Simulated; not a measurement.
# Decaying states in the gap of MgF2

Wanted: the complex bands of MgF2 across its gap.

Calculated with an electronic-structure code; PBE DFT, plane waves, PAW files, in the first sound run; inputs show where later runs differ.

## Step 1: Set-up

It takes space group Imma (No. 74, orthorhombic). Conventional cell: a = 3.916 Å, b = 6.597 Å, c = 8.576 Å, α = 90.00°, β = 90.00°, γ = 90.00°. Nearest to Mg lie 5 F at 1.88 to 2.03 Å. Nearest to F lie 3 Mg at 2.01 to 2.03 Å. Nearest to F lie 2 Mg at 1.88 Å. Farther neighbours and most contacts between anions are not listed.

## Step 2: Band edges

The energy window and the wavevectors of the next steps follow from the band edges, so these are searched first, off the mesh as well.

input.yaml

```yaml
crystal:
  lattice:
    - [-1.958106, 3.298708, 4.288165]
    - [1.958106, -3.298708, 4.288165]
    - [1.958106, 3.298708, -4.288165]
  atoms:
    - { symbol: Mg, position: [0.854508, 0.604508, 0.25] }
    - { symbol: Mg, position: [0.145492, 0.395492, 0.75] }
    - { symbol: F, position: [0.09088, 0.84088, 0.25] }
    - { symbol: F, position: [0.5, 0.5, 0.0] }
    - { symbol: F, position: [0.90912, 0.15912, 0.75] }
    - { symbol: F, position: [0.0, 0.5, 0.5] }
kpoints:
  mp_grid: { grid: [7, 7, 7] }
  band_path: { path: [VBM, CBM], npoints: 30 }
scf:
  occupations: { method: fixed }
hamiltonian:
  xc: pbe
output:
  eigenvalues: true
```

Run with:

```console
> dft run input.yaml --threads 2 --pin off --max-ram 4096MiB --backend cpu --events-out ev --progress --plain --runs-dir out
```

Numbers of over 12 decimals in the logs are rounded to 6 here.

The log of the run:

```text
Engine: dft, x86_64-unknown-linux-gnu
Pseudopotentials: kind: paw
Pseudopotential: Mg, paw, valence charge 10, recommended cutoff 420 eV (normal), Mg.paw
Pseudopotential: F, paw, valence charge 7, recommended cutoff 420 eV (normal), F.paw
Functional definition: PBE
  parameter kappa = 0.804
  parameter beta = 0.066725
  exchange = pbe_x(kappa = kappa, mu = beta*pi^2/3)
  correlation = pbe_c(beta = beta)
Crystal: 6 atoms, lattice volume = 110.793 Å³
Basis set: ecut = 420 eV, 2199 PW (Γ)
Bands: 30, of which v1, the nominal top of the filled ones, is band 24 counted from 1 (23 counted from 0)
Symmetry: 8 space group operations
Space group: Imma (ITA 74), of the structure as read, at distance tolerance 4.8e-5 Å
k-points: 64 of 343
Non-local potential: Mg, projectors of the file, l = 0: 3, l = 1: 2, l = 2: 1
Non-local potential: F, projectors of the file, l = 0: 2, l = 1: 2, l = 2: 1
PAW form: soft (Blöchl's): semilocal exchange-correlation on the pseudo side does not see the compensation charge
PAW one-centre angular grid: Mg, 110 points (default); XC on 64 Gauss nodes
PAW one-centre angular grid: F, 110 points (default); XC on 64 Gauss nodes
Initial density: superposition of atomic densities (neutral atoms: chi_scale 0, normalization atom), corrected by the library's trained network
Initial wavefunctions: pseudopotential atomic-orbital guess
Functional: x = pbe(κ = 0.804, μ = 0.219515), c = pbe(β = 0.066725)
SCF iter   1: F=—  HF=-7090.528838 eV  |F-HF|=—  |Δ(HF+E_count)|=         —  Δρ=1.07e-3  dr2=4.57e-4  ethr=1.77e-3  ⟨swp⟩=4.9  Hψ=7514  notcnv=0  defer=246
preconditioner: auto → Resta (q_TF=auto, 2.373 Å⁻¹)  ε∞=2.3  [insulator: Δε(μ)=6.374 eV  Ē_g=17.210 eV  n_scr=24 (ndim 8)  ℏωp=20.0 eV  f_vac=0.400  ε∞_Penn≈2.3  vacuum switching on, ρ_ref=2.1e-2 e/Å³]
SCF iter   2: F=—  HF=-7090.528776 eV  |F-HF|=—  |Δ(HF+E_count)|=   6.13e-5  Δρ=5.48e-4  dr2=1.03e-4  ethr=9.52e-7  ⟨swp⟩=2.1  Hψ=4096  notcnv=0  defer=256
SCF iter   3: F=—  HF=-7090.528922 eV  |F-HF|=—  |Δ(HF+E_count)|=   1.45e-4  Δρ=1.72e-4  dr2=1.86e-5  ethr=2.15e-7  ⟨swp⟩=2.0  Hψ=2866  notcnv=0  defer=256
SCF iter   4: F=—  HF=-7090.528938 eV  |F-HF|=—  |Δ(HF+E_count)|=   1.58e-5  Δρ=4.32e-5  dr2=1.04e-6  ethr=3.87e-8  ⟨swp⟩=2.1  Hψ=2874  notcnv=0  defer=241
iter 5 did not close the SCF: its close was put off for the readings that it lacked (scf_convergence_deferred on its scf_iter line)
SCF iter   5: F=-7090.528938 eV  HF=-7090.528938 eV  |F-HF|=3.31e-8  |Δ(HF+E_count)|=   1.43e-7  Δρ=1.32e-5  dr2=7.04e-8  ethr=2.16e-9  ⟨swp⟩=2.0  Hψ=2814  notcnv=0  defer=242
SCF iter   6: F=-7090.528938 eV  HF=-7090.528938 eV  |F-HF|=9.39e-9  |Δ(HF+E_count)|=   4.84e-8  Δρ=4.66e-6  dr2=1.20e-8  ethr=1.47e-10  ⟨swp⟩=7.0  Hψ=7865  notcnv=0
SCF 1 converged in 6 iterations: F = -7090.528938 eV  dr2 = 1.20e-8
  greatest PAW one-centre occupation: 1.000 electrons in one spin orbital (limit 2), on the Mg atom at site 1 (counted from 0), in its partial waves of l = 0
NSCF: frozen V_eff on 46 k-points
NSCF: frozen V_eff on 46 k-points
[...]
SCF converged after 6 iterations
Free energy (F): -7090.528938 eV
Harris-Foulkes:  -7090.528938 eV  (|F-HF|=9.39e-9)
Internal energy: -7090.528938 eV  (E = F + TS)
E sigma→0 (E₀):  -7090.528938 eV
Fermi energy:    -2.192069 eV
--- Per-component energies (eV) ---
  E_band       = -1024.685587
  E_kinetic    = 984.052486
  E_local      = -7731.482244  (includes V_loc(G=0)·N_el)
  E_nonlocal   = 483.757264
  E_hartree    = 3023.054908
  E_xc         = -379.611243
  E_vxc        = -486.885531  (∫ρ·V_xc dr)
  E_paw        = -1387.485780  (= ΣΔE_a)
  E_vpaw       = -320.252625  (= ΣTr[D̂ρ^β])
  E_aug_tail   = 0.008330  (compensation charges beyond the density's cutoff)
  E_ewald      = -2082.822660
  E_smearing   = -0.000000  (= −TS)
  E_closure    = -0.000000  (closes the sum)
  Σ components = -7090.528938   (vs F -7090.528938, Δ=0.00e0)
--- Band table (eV; the first three rows and the last of 64) ---
  k-point 0: bands = [... 20 lower, -2.7806, -2.5323, -2.4396, -2.2887, 4.1953, 9.4379, 9.5698, 9.8463, ... 2 higher]
  k-point 1: bands = [... 20 lower, -2.8479, -2.4947, -2.4002, -2.3665, 4.5831, 8.9599, 9.5057, 10.3849, ... 2 higher]
  k-point 2: bands = [... 20 lower, -2.8213, -2.6708, -2.4574, -2.2394, 5.6046, 8.8472, 9.3217, 10.2867, ... 2 higher]
  k-point 63: bands = [... 20 lower, -2.7070, -2.5307, -2.4742, -2.4189, 6.7340, 7.0062, 8.2568, 8.4467, ... 2 higher]
```

Elapsed: 14 s, on 2 threads of Intel Xeon 6975P-C (Granite Rapids), shared host; peak memory 0.47 GiB.

In the SCF lines HF is the Harris–Foulkes energy and dr2 the Hartree energy of the density residual, in eV; the loop may stop once dr2 is under the threshold and the program's other checks hold. Hψ counts applications of the Hamiltonian.

Numbers from this step:

```yaml
free_energy: -7090.5289 eV
fermi_energy: -2.192 eV
gap_on_the_k_mesh: 6.387 eV
gap_on_path: 6.385 eV, by band count; negative where bands overlap
direct_gap_on_path: 6.484 eV
edge_places_on_path: 0, 0.6353 1/A along the path
```

Electronic bands along the path, in eV, zero at the Fermi level (highest filled level under fixed occupations); v1 is the highest filled band, c1 the lowest empty one:

| point | v4 | v3 | v2 | v1 | c1 |
| --- | --- | --- | --- | --- | --- |
| VBM | -0.66 | -0.37 | -0.33 | 0.00 | 8.30 |
| halfway | -0.68 | -0.32 | -0.27 | -0.10 | 6.92 |
| CBM | -0.59 | -0.34 | -0.25 | -0.10 | 6.39 |

The searched edges give 6.38 eV, against 6.39 eV on the mesh.

## Step 3: Decaying states in the gap

This step: PBE DFT, plane waves, PAW files; complex bands by layer matching along the plane's normal.

The same crystal is laid in a cell whose first two vectors span the (001) plane (indices of the standard conventional cell, whose axes can be ordered otherwise than in the bulk input). At fixed energy and wavevector in the plane the solver finds all kz, real and complex. A few wavevectors are listed, (0, 0), (0.3958, 0) and (0.5, 0) in units of the plane's reciprocal vectors; the slowest state needn't be among them.

input.yaml

```yaml
crystal:
  lattice:
    - [3.916212, 0.0, 0.0]
    - [0.0, 6.597416, 0.0]
    - [1.958106, 3.298708, 4.288165]
  atoms:
    - { symbol: Mg, position: [0.395492, 0.145492, 0.209016] }
    - { symbol: Mg, position: [0.604508, 0.854508, 0.790984] }
    - { symbol: F, position: [0.15912, 0.90912, 0.68176] }
    - { symbol: F, position: [0.5, 0.5, 0.0] }
    - { symbol: F, position: [0.84088, 0.09088, 0.31824] }
    - { symbol: F, position: [0.5, 0.0, 0.0] }
kpoints:
  mp_grid: { grid: [6, 6, 6] }
scf:
  occupations: { method: fixed }
hamiltonian:
  xc: pbe
output:
  eigenvalues: true
  transmission:
    leads: [[0, 0]]
    kpoints: [[0.0, 0.0], [0.3958, 0.0], [0.5, 0.0]]
    e_range: [-1.0, 7.38]
    de: 0.21
```

The log of the run:

```text
[...]
Crystal: 6 atoms, lattice volume = 110.793 Å³
Basis set: ecut = 420 eV, 2199 PW (Γ)
Bands: 30, of which v1, the nominal top of the filled ones, is band 24 counted from 1 (23 counted from 0)
Symmetry: 8 space group operations
[...]
k-points: 46 of 216
[...]
SCF iter   1: F=—  HF=-7090.528494 eV  |F-HF|=—  |Δ(HF+E_count)|=         —  Δρ=1.07e-3  dr2=4.62e-4  ethr=1.77e-3  ⟨swp⟩=4.9  Hψ=5407  notcnv=0  defer=177
[...]
SCF iter   6: F=-7090.528632 eV  HF=-7090.528632 eV  |F-HF|=9.82e-9  |Δ(HF+E_count)|=   5.44e-8  Δρ=4.81e-6  dr2=1.28e-8  ethr=1.44e-10  ⟨swp⟩=7.0  Hψ=5697  notcnv=0
SCF 1 converged in 6 iterations: F = -7090.528632 eV  dr2 = 1.28e-8
[...]
transmission: 7 of 21 steps passed
transmission: 14 of 21 steps passed
transmission: 21 of 21 steps passed
SCF converged after 6 iterations
Free energy (F): -7090.528632 eV
[...]
Internal energy: -7090.528632 eV  (E = F + TS)
E sigma→0 (E₀):  -7090.528632 eV
Fermi energy:    -2.195120 eV
[...]
--- Band table (eV; the first three rows and the last of 46) ---
  k-point 0: bands = [... 20 lower, -2.7806, -2.5325, -2.4397, -2.2888, 4.1932, 9.4369, 9.5675, 9.8430, ... 2 higher]
  k-point 1: bands = [... 20 lower, -2.7488, -2.5290, -2.4531, -2.3300, 4.5301, 8.7571, 8.8837, 9.7326, ... 2 higher]
  k-point 2: bands = [... 20 lower, -2.7031, -2.5220, -2.4752, -2.4264, 5.4367, 7.8992, 8.3162, 8.6797, ... 2 higher]
  k-point 45: bands = [... 20 lower, -2.7303, -2.7303, -2.3122, -2.3122, 7.9296, 7.9296, 8.8834, 8.8834, ... 2 higher]
--- Transmission ---
  basis      : 227 plane waves across, 7 finite elements along
  points     : 3, as listed
  energies   : 40 from -1.000000 to 7.190000 eV about the Fermi level, 0.210000 eV apart; the leads are filled to 3.194143 eV, and channels, transmission and decay are at 3.200000 eV
  crystal 0  : F4Mg2, at the sites [0, 0], period 4.2882 Å: whole cells are its period
    offset         : up to 0.0000 Å between an atom of the period and one for which it stands
    channels       : 0.000000e0 a spin
    conductance    : none, the energies end too early or step too widely for 300 K: set another output.transmission.e_range or a lower de, or, where they end at an eighth of basis.ecutwfc, a higher one
    slowest decay  : 0.6239 /Å at (0.0000, 0.0000)
```

It took 69 s on 2 threads; peak memory 0.64 GiB.

This step gave:

| Item | Value |
| --- | --- |
| free energy | -7090.5286 eV |
| Fermi energy | -2.195 eV |
| gap on the k-mesh | 6.388 eV |
| level to which the leads are filled | 3.194 eV from the Fermi level |
| decay constant at the filling level, zone centre | 0.6239 Å⁻¹ |
| decay constant at the filling level, slowest listed point | 0.6239 Å⁻¹ |

K parallel (0, 0); values up to 1.5 1/Å, a degenerate pair printed once or twice; energies at which all values exceed this have no row. Im kz of the slowest decaying states against energy, zero at the highest filled level on the SCF mesh:

| energy (eV) | decay 1 (Å⁻¹) | decay 2 (Å⁻¹) | decay 3 (Å⁻¹) | decay 4 (Å⁻¹) |
| --- | --- | --- | --- | --- |
| -1.00 | 0.120 | 0.754 | 1.20 | 1.27 |
| -0.58 | 0.248 | 0.336 | 0.616 | 0.745 |
| -0.16 | 0.455 | 0.467 | 0.673 | 0.849 |
| 0.05 | 0.421 | 0.521 | 0.670 | 0.835 |
| 0.26 | 0.561 | 0.623 | 0.777 | 0.936 |
| 0.68 | 0.613 | 0.854 | 0.917 | 1.06 |
| 1.10 | 0.643 | 1.01 | 1.02 | 1.14 |
| 1.52 | 0.657 | 1.10 | 1.12 | 1.17 |
| 1.94 | 0.661 | 1.18 | 1.18 | 1.21 |
| 2.36 | 0.656 | 1.19 | 1.25 | 1.25 |
| 2.78 | 0.643 | 1.20 | 1.24 | 1.29 |
| 3.20 | 0.624 | 1.21 | 1.23 | 1.30 |
| 3.41 | 0.612 | 1.21 | 1.22 | 1.30 |
| 3.83 | 0.582 | 1.21 | 1.21 | 1.28 |
| 4.25 | 0.546 | 1.20 | 1.22 | 1.25 |
| 4.67 | 0.500 | 1.18 | 1.21 | 1.23 |
| 5.09 | 0.444 | 1.15 | 1.16 | 1.24 |
| 5.51 | 0.373 | 1.12 | 1.12 | 1.26 |
| 5.93 | 0.275 | 1.07 | 1.08 | 1.30 |
| 6.35 | 0.0805 | 1.02 | 1.04 | 1.33 |
| 6.77 | 0.962 | 1.00 | 1.34 | 1.35 |
| 7.19 | 0.905 | 0.959 | 1.31 | 1.32 |

K parallel (0.3958, 0); values up to 1.5 1/Å, a degenerate pair printed once or twice; energies at which all values exceed this have no row. Im kz of the slowest decaying states against energy, zero at the highest filled level on the SCF mesh:

| energy (eV) | decay 1 (Å⁻¹) | decay 2 (Å⁻¹) | decay 3 (Å⁻¹) | decay 4 (Å⁻¹) |
| --- | --- | --- | --- | --- |
| -1.00 | 0.0787 | 0.153 | 0.809 | 0.940 |
| -0.37 | 0.0621 | 0.0992 | 0.607 | 0.950 |
| 0.05 | 0.352 | 0.504 | 0.870 | 1.06 |
| 0.26 | 0.594 | 0.722 | 0.953 | 1.09 |
| 0.68 | 0.819 | 1.00 | 1.12 | 1.17 |
| 1.31 | 1.02 | 1.12 | 1.12 | 1.35 |
| 1.94 | 1.15 | 1.16 | 1.17 | 1.46 |
| 2.57 | 1.18 | 1.22 | 1.24 | 1.34 |
| 3.20 | 1.02 | 1.26 | 1.27 | 1.27 |
| 3.62 | 0.965 | 1.20 | 1.25 | 1.26 |
| 4.25 | 0.899 | 1.13 | 1.21 | 1.23 |
| 4.88 | 0.834 | 1.08 | 1.18 | 1.20 |
| 5.51 | 0.763 | 1.02 | 1.15 | 1.16 |
| 5.93 | 0.710 | 0.985 | 1.12 | 1.13 |
| 6.56 | 0.619 | 0.925 | 1.09 | 1.09 |
| 7.19 | 0.503 | 0.860 | 1.05 | 1.05 |

K parallel (0.5, 0); values up to 1.5 1/Å, a degenerate pair printed once or twice; energies at which all values exceed this have no row. The Im kz of the slowest decaying states by energy, zero at the highest filled level on the SCF mesh:

| energy (eV) | decay 1 (Å⁻¹) | decay 2 (Å⁻¹) | decay 3 (Å⁻¹) | decay 4 (Å⁻¹) |
| --- | --- | --- | --- | --- |
| -1.00 | 0.167 | 0.456 | 0.908 | 1.36 |
| -0.37 | 0.409 | 0.908 | - | - |
| 0.05 | 0.317 | 0.668 | 1.06 | - |
| 0.26 | 0.572 | 0.783 | 1.13 | - |
| 0.68 | 0.796 | 0.915 | 1.23 | - |
| 1.31 | 0.993 | 1.03 | 1.27 | 1.49 |
| 1.94 | 1.11 | 1.12 | 1.26 | 1.40 |
| 2.57 | 1.20 | 1.21 | 1.24 | 1.30 |
| 3.20 | 1.18 | 1.22 | 1.24 | 1.31 |
| 3.62 | 1.12 | 1.20 | 1.23 | 1.35 |
| 4.25 | 1.04 | 1.18 | 1.22 | 1.39 |
| 4.88 | 0.980 | 1.16 | 1.18 | 1.40 |
| 5.51 | 0.915 | 1.13 | 1.15 | 1.41 |
| 5.93 | 0.869 | 1.11 | 1.12 | 1.41 |
| 6.56 | 0.795 | 1.07 | 1.08 | 1.42 |
| 7.19 | 0.708 | 1.04 | 1.04 | 1.43 |

At the listed wavevectors the last open channel is at -0.16 eV and the next at +6.56 eV on the grid. At +3.20 eV, the grid energy nearest the filling level (the middle of the gap on the SCF mesh), the slowest state at the listed wavevectors decays with κ = 0.624 Å⁻¹, its amplitude falling by e over 1.6 Å. Through 1 nm of this crystal that state's transmission falls by exp(−2 × 0.624 Å⁻¹ × 10 Å) = 3.8e-6.

## Step 4: Decay over the two-dimensional zone

The listed points could miss the slowest state, so one energy near mid-gap is solved on a mesh of 12×8.

Edit input.yaml of step 3 so:

```diff
@@ -20,6 +20,2 @@
   eigenvalues: true
-  transmission:
-    leads: [[0, 0]]
-    kpoints: [[0.0, 0.0], [0.3958, 0.0], [0.5, 0.0]]
-    e_range: [-1.0, 7.38]
-    de: 0.21
+  transmission: { leads: [[0, 0]], kmesh: [12, 8], e_range: [3.19, 3.2], de: 0.05 }
```

The log of the run:

```text
[...]
Crystal: 6 atoms, lattice volume = 110.793 Å³
Basis set: ecut = 420 eV, 2199 PW (Γ)
Bands: 30, of which v1, the nominal top of the filled ones, is band 24 counted from 1 (23 counted from 0)
Symmetry: 8 space group operations
[...]
k-points: 46 of 216
[...]
SCF iter   1: F=—  HF=-7090.528494 eV  |F-HF|=—  |Δ(HF+E_count)|=         —  Δρ=1.07e-3  dr2=4.62e-4  ethr=1.77e-3  ⟨swp⟩=4.9  Hψ=5407  notcnv=0  defer=177
[...]
SCF iter   6: F=-7090.528632 eV  HF=-7090.528632 eV  |F-HF|=9.82e-9  |Δ(HF+E_count)|=   5.44e-8  Δρ=4.81e-6  dr2=1.28e-8  ethr=1.44e-10  ⟨swp⟩=7.0  Hψ=5697  notcnv=0
SCF 1 converged in 6 iterations: F = -7090.528632 eV  dr2 = 1.28e-8
[...]
transmission: 24 of 210 steps passed
transmission: 48 of 210 steps passed
[...]
transmission: 210 of 210 steps passed
SCF converged after 6 iterations
Free energy (F): -7090.528632 eV
[...]
Internal energy: -7090.528632 eV  (E = F + TS)
E sigma→0 (E₀):  -7090.528632 eV
Fermi energy:    -2.195120 eV
[...]
--- Band table (eV; the first three rows and the last of 46) ---
  k-point 0: bands = [... 20 lower, -2.7806, -2.5325, -2.4397, -2.2888, 4.1932, 9.4369, 9.5675, 9.8430, ... 2 higher]
  k-point 1: bands = [... 20 lower, -2.7488, -2.5290, -2.4531, -2.3300, 4.5301, 8.7571, 8.8837, 9.7326, ... 2 higher]
  k-point 2: bands = [... 20 lower, -2.7031, -2.5220, -2.4752, -2.4264, 5.4367, 7.8992, 8.3162, 8.6797, ... 2 higher]
  k-point 45: bands = [... 20 lower, -2.7303, -2.7303, -2.3122, -2.3122, 7.9296, 7.9296, 8.8834, 8.8834, ... 2 higher]
--- Transmission ---
  basis      : 227 plane waves across, 6 finite elements along
  points     : 35, standing for a mesh of 12 x 8
  energies   : 1 from 3.190000 to 3.190000 eV about the Fermi level; the leads are filled to 3.194143 eV, and channels, transmission and decay are at 3.190000 eV
  crystal 0  : F4Mg2, at the sites [0, 0], period 4.2882 Å: whole cells are its period
[...]
channels       : 0.000000e0 a spin
    conductance    : none, crystal 0 has no channel at the energies, or these end too early or step too widely for 300 K: set another output.transmission.e_range or a lower de, or, where they end at an eighth of basis.ecutwfc, a higher one
    slowest decay  : 0.6245 /Å at (0.0000, 0.0000)
```

The job ended after 47 s (2 threads; peak memory 0.69 GiB; 90 s of CPU time).

This step gave:

| Quantity | Value |
| --- | --- |
| least decay constant on the mesh | 0.6245 Å⁻¹ |

Slowest decay constant (1/Å; 0 where a channel is open) over k1 and k2. At 3.1900 eV from the Fermi level.

Ten even steps from '0' (0.62) to '9' (1.19):
```
976432223467
975321112357
975310001357
975210001257
975310001357
975321112357
976432223467
987654445678
```
Columns: k1 (b1) from -0.5 to 0.417; rows upwards: k2 (b2) from -0.5 to 0.375.

The least value on the mesh is 0.625 Å⁻¹ at +3.19 eV. At that energy the listed points give about 0.624 Å⁻¹ by interpolation, so the mesh holds no clearly slower state.

## Step 5: Band edges under strain, k-mesh 6×6×6, strain -0.02

This step: PBE DFT, plane waves, PAW files.

The edges again under strain -0.02, with the ions at fixed fractions.

Edit input.yaml of step 4 so:

```diff
@@ -2,5 +2,5 @@
   lattice:
-    - [3.916212, 0.0, 0.0]
-    - [0.0, 6.597416, 0.0]
-    - [1.958106, 3.298708, 4.288165]
+    - [3.83788776, 0.0, 0.0]
+    - [0.0, 6.46546768, 0.0]
+    - [1.91894388, 3.23273384, 4.2024017]
   atoms:
@@ -14,2 +14,3 @@
   mp_grid: { grid: [6, 6, 6] }
+  band_path: { path: [VBM, CBM], npoints: 30 }
 scf:
@@ -20,2 +21 @@
   eigenvalues: true
-  transmission: { leads: [[0, 0]], kmesh: [12, 8], e_range: [3.19, 3.2], de: 0.05 }
```

The log of the run:

```text
[...]
Crystal: 6 atoms, lattice volume = 104.277 Å³
Basis set: ecut = 420 eV, 2035 PW (Γ)
Bands: 30, of which v1, the nominal top of the filled ones, is band 24 counted from 1 (23 counted from 0)
Symmetry: 8 space group operations
[...]
k-points: 46 of 216
[...]
SCF iter   1: F=—  HF=-7090.432713 eV  |F-HF|=—  |Δ(HF+E_count)|=         —  Δρ=1.20e-3  dr2=4.96e-4  ethr=1.77e-3  ⟨swp⟩=4.9  Hψ=5422  notcnv=0  defer=179
[...]
SCF iter   6: F=-7090.433027 eV  HF=-7090.433028 eV  |F-HF|=2.54e-8  |Δ(HF+E_count)|=   1.38e-7  Δρ=7.25e-6  dr2=2.96e-8  ethr=1.47e-10  ⟨swp⟩=7.1  Hψ=6138  notcnv=0
SCF 1 converged in 6 iterations: F = -7090.433027 eV  dr2 = 2.96e-8
[...]
NSCF: frozen V_eff on 46 k-points
[...]
SCF converged after 6 iterations
Free energy (F): -7090.433027 eV
[...]
Internal energy: -7090.433027 eV  (E = F + TS)
E sigma→0 (E₀):  -7090.433027 eV
Fermi energy:    -1.865836 eV
[...]
--- Band table (eV; the first three rows and the last of 46) ---
  k-point 0: bands = [... 20 lower, -2.4834, -2.2517, -2.1348, -1.9575, 4.6946, 10.0628, 10.3573, 10.5431, ... 2 higher]
  k-point 1: bands = [... 20 lower, -2.4508, -2.2482, -2.1483, -2.0055, 5.0445, 9.4669, 9.5061, 10.4461, ... 2 higher]
  k-point 2: bands = [... 20 lower, -2.4073, -2.2404, -2.1673, -2.1212, 5.9767, 8.5024, 8.9234, 9.5235, ... 2 higher]
  k-point 45: bands = [... 20 lower, -2.4620, -2.4620, -1.9879, -1.9879, 8.4905, 8.4905, 9.6097, 9.6097, ... 2 higher]
```

The job ended after 12 s (2 threads; peak memory 0.39 GiB).

This step gave:

- free energy: -7090.4330 eV
- Fermi energy: -1.866 eV
- gap on the k-mesh: 6.560 eV
- gap on path: 6.553 eV, by band count; negative where bands overlap
- direct gap on path: 6.652 eV
- edge places on path: 0, 0.6480 1/A along the path

The electronic bands at the labelled points (eV, zero at the Fermi level (highest filled level under fixed occupations); v1 is the highest filled band, c1 the lowest empty one):

| point | v4 | v3 | v2 | v1 | c1 |
| --- | --- | --- | --- | --- | --- |
| VBM | -0.73 | -0.39 | -0.37 | 0.01 | 8.53 |
| halfway | -0.75 | -0.35 | -0.30 | -0.11 | 7.11 |
| CBM | -0.62 | -0.39 | -0.27 | -0.09 | 6.56 |

The searched edges give 6.55 eV, against 6.56 eV on the mesh.

[end of part 1 of 2]

[Logs are printed without paths, hosts, clocks, repeated set-up lines and the standing remarks that a program may print on its own settings, such as how far it seeks lower states.]

[Hosts, paths, dates, database ids (printed as entryN), source tags and the programs' standing remarks are cut or masked in the printed files.]
